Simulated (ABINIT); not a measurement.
**A GW run on FeS2 (Marcasite) in ABINIT, with inputs changed**

Aim: change inputs of a GW run on FeS2 (Marcasite) and see what moves.

Program: ABINIT 10.8.3. Level of theory: PBE and many-body steps on it, plane waves. Results are calculated unless marked as measured.

Most raw output is cut from this account.

### 1. Starting point

It takes space group Pnnm (No. 58, orthorhombic). The conventional cell has a = 4.445 Å, b = 5.425 Å, c = 3.386 Å, α = 90.00°, β = 90.00°, γ = 90.00°. Nearest to Fe lie 6 S at 2.24 to 2.25 Å. S has 1 S at 2.21 Å and 3 Fe at 2.24 to 2.25 Å nearest. Farther neighbours and most contacts between anions are not listed.

Coordinates:

```cif
data_structure
_symmetry_space_group_name_H-M 'Pnnm'
_symmetry_Int_Tables_number 58
_cell_length_a 4.4446
_cell_length_b 5.4246
_cell_length_c 3.3864
_cell_angle_alpha 90.000
_cell_angle_beta 90.000
_cell_angle_gamma 90.000
_cell_volume 81.65
loop_
_atom_site_label
_atom_site_type_symbol
_atom_site_symmetry_multiplicity
_atom_site_Wyckoff_symbol
_atom_site_fract_x
_atom_site_fract_y
_atom_site_fract_z
_atom_site_occupancy
Fe1 Fe 2 a 0.00000 0.00000 0.00000 1
S1 S 4 g 0.20040 0.37870 0.00000 1
```

The cell and positions come from the Crystallography Open Database and are kept as given unless a step says otherwise.

### 2. Screening, 4×2×4 mesh, 127 bands, screening to 141.5 eV

This step: ABINIT 10.8.3; RPA screening on PBE, plane waves, norm-conserving pseudopotentials.

The RPA dielectric matrix is built and inverted for each q.

Input file run.abi:

```
acell 3*1.0 Angstrom
rprim 
  4.444600000000 0.000000000000 0.000000000000
  0.000000000000 5.424600000000 0.000000000000
  0.000000000000 0.000000000000 3.386400000000
ntypat 2
znucl 26 16
natom 6
typat 1 1 2 2 2 2
xred 
  0.000000000000 0.000000000000 0.000000000000
  0.500000000000 0.500000000000 0.500000000000
  0.200400000000 0.378700000000 0.000000000000
  0.799600000000 0.621300000000 0.000000000000
  0.700400000000 0.121300000000 0.500000000000
  0.299600000000 0.878700000000 0.500000000000
pp_dirpath "pseudos"
pseudos "Fe.upf, S.upf"
ecut 41
ngkpt 4 2 4
nshiftk 1
shiftk 0 0 0
kptopt 1
chksymbreak 0
istwfk *1
occopt 1
irdwfk 1
optdriver 3
nband 127
ecuteps 5.2
inclvkb 2
awtr 1
symchi 1
indata_prefix "in"
outdata_prefix "out"
tmpdata_prefix "tmp"
```

The run is started by

```console
$ OMP_NUM_THREADS=1 mpirun -n 16 abinit run.abi > log
```

Run time: 5.3 min. Hardware: 16 MPI ranks of Arm Neoverse N1, shared host; peak memory 11 GiB.

Numbers from this step:

| Quantity | Value |
| --- | --- |
| ε∞ with local fields, on this mesh, along the program's q direction | 19.75 |
| the same without local fields | 20.50 |
| plasma frequency | 30.75 eV |
| plane waves in the screening matrix | 321 |

Local fields lower ε∞ by 4 %. On a Γ-centred mesh this coarse the value itself is usually too large, while a short band sum pulls it down.

### 3. Base

The self-energy is evaluated for the states that the input lists, and the levels follow from it, in one-shot runs by the linearised quasiparticle equation.

This step: G0W0 on PBE, plane waves, norm-conserving pseudopotentials.

Changes to run.abi since step 2:

```diff
@@ -27,8 +27,19 @@
 irdwfk 1
-optdriver 3
+optdriver 4
 nband 127
+gwcalctyp 0
+ecutsigx 41
+symsigma 1
+nkptgw 3
+kptgw 
+  0.0000000000 0.5000000000 0.2500000000
+  0.0000000000 0.5000000000 0.5000000000
+  0.0000000000 0.0000000000 0.0000000000
+bdgw 
+  27 30
+  27 30
+  27 30
 ecuteps 5.2
-inclvkb 2
-awtr 1
-symchi 1
+irdscr 1
+ppmodel 1
 indata_prefix "in"
```

The job ended after 26 s (16 MPI ranks; peak memory 5.6 GiB).

This step gave:

```yaml
g0w0_gap_on_the_points_computed: 0.532 eV
starting_gap_on_the_mesh: 0.8106 eV
k_of_the_valence_top: 0, 0.5, 0.25
k_of_the_conduction_bottom: 0, 0, 0
z_at_the_valence_top: 0.72
z_at_the_conduction_bottom: 0.787
least_direct_g0w0_gap_on_the_computed_points: 0.9630 eV
```

The gap on the mesh goes from 0.81 eV to 0.53 eV, a correction of −0.28 eV.

### 4. Fewer bands in the self-energy

Changes to run.abi since step 3:

```diff
@@ -28,3 +28,3 @@
 optdriver 4
-nband 127
+nband 34
 gwcalctyp 0
```

Run time: 13 s. Hardware: 16 MPI ranks; peak memory 4.7 GiB.

Numbers from this step:

| Property | Result |
| --- | --- |
| G0W0 gap on the points computed | 1.034 eV |
| starting gap on the mesh | 0.8106 eV |
| k of the valence top | 0, 0.5, 0.25 |
| k of the conduction bottom | 0, 0.5, 0.5 |
| Z at the valence top | 0.738 |
| Z at the conduction bottom | 0.735 |
| least direct G0W0 gap on the computed points | 1.42 eV |

### 5. More bands than the file holds

Changes to run.abi since step 4:

```diff
@@ -28,3 +28,3 @@
 optdriver 4
-nband 34
+nband 813
 gwcalctyp 0
```

The job ended after 2.9 s (16 MPI ranks; peak memory 0.05 GiB).

The run stopped with an error after 2.9 s.

The program's words: Number of bands stored WFK file is less than required. WFK mband: 297, self-energy nband: 813

The fault put into this input: more bands than the file holds.

### 6. The runs together

Times are wall times on 16 MPI ranks of Arm Neoverse N1, shared host, good to a factor of about two. A run's time includes the screening step that it read.

| run | mesh | bands | screening cutoff (eV) | DFT gap (eV) | gap on the mesh (eV) | direct (eV) | ε∞ used | time |
| --- | --- | --- | --- | --- | --- | --- | --- | --- |
| base | 4×2×4 | 127 | 141.5 | 0.811 | 0.532 | 0.963 | 19.75 | 5.7 min |
| fewer bands in the self-energy | 4×2×4 | 34 | 141.5 | 0.811 | 1.034 | 1.420 | 19.75 | 5.5 min |

### 7. Results

- base: 0.532 eV
- fewer bands in the self-energy: 1.034 eV
- known limits: not at the basis limit; no spin polarisation; d states lean on the start; coarse k mesh

In words: Fewer bands in the self-energy: +0.502 eV against base (keys changed: nband). Bands and cutoff are finite, so the gap is not at the basis limit. The miss can reach some tenths of an eV and take either sign; the mesh is an error of its own. In the G0W0 runs levels were corrected at 3 k points alone, so a gap called «on the mesh» is the least over those, and an edge elsewhere would be missed. The 4×2×4 mesh is coarse for this cell, which bears on the long-range parts of exchange and screening. The runs have no spin polarisation. For a closed low-spin shell that is the natural state; where a d or f shell is open it is a constraint, and the gap is then not the crystal's own. With d states at the gap, one-shot GW leans hard on its start.

[Paths, hosts, dates, memory and timing lines, banners, echoed tables and standing remarks are left out of the program output.]

[Logs are printed without paths, hosts, clocks, repeated set-up lines and the standing remarks that a program may print on its own settings, such as how far it seeks lower states.]

[Runs of the session that timed out or met a known fault of the program may be left out.]

[Hosts, paths, dates, database ids (printed as entryN), source tags and the programs' standing remarks are cut or masked in the printed files.]

[G0W0 gaps are taken among the corrected bands and points alone; a level outside them can change the order at an edge.]

[Where the unnamed code stands beside ABINIT at settings called matched, ABINIT's density can come from a denser mesh and the files from another edition; pairs whose starting gaps differed by over 0.03 eV were left out, so agreement reads better than it is.]
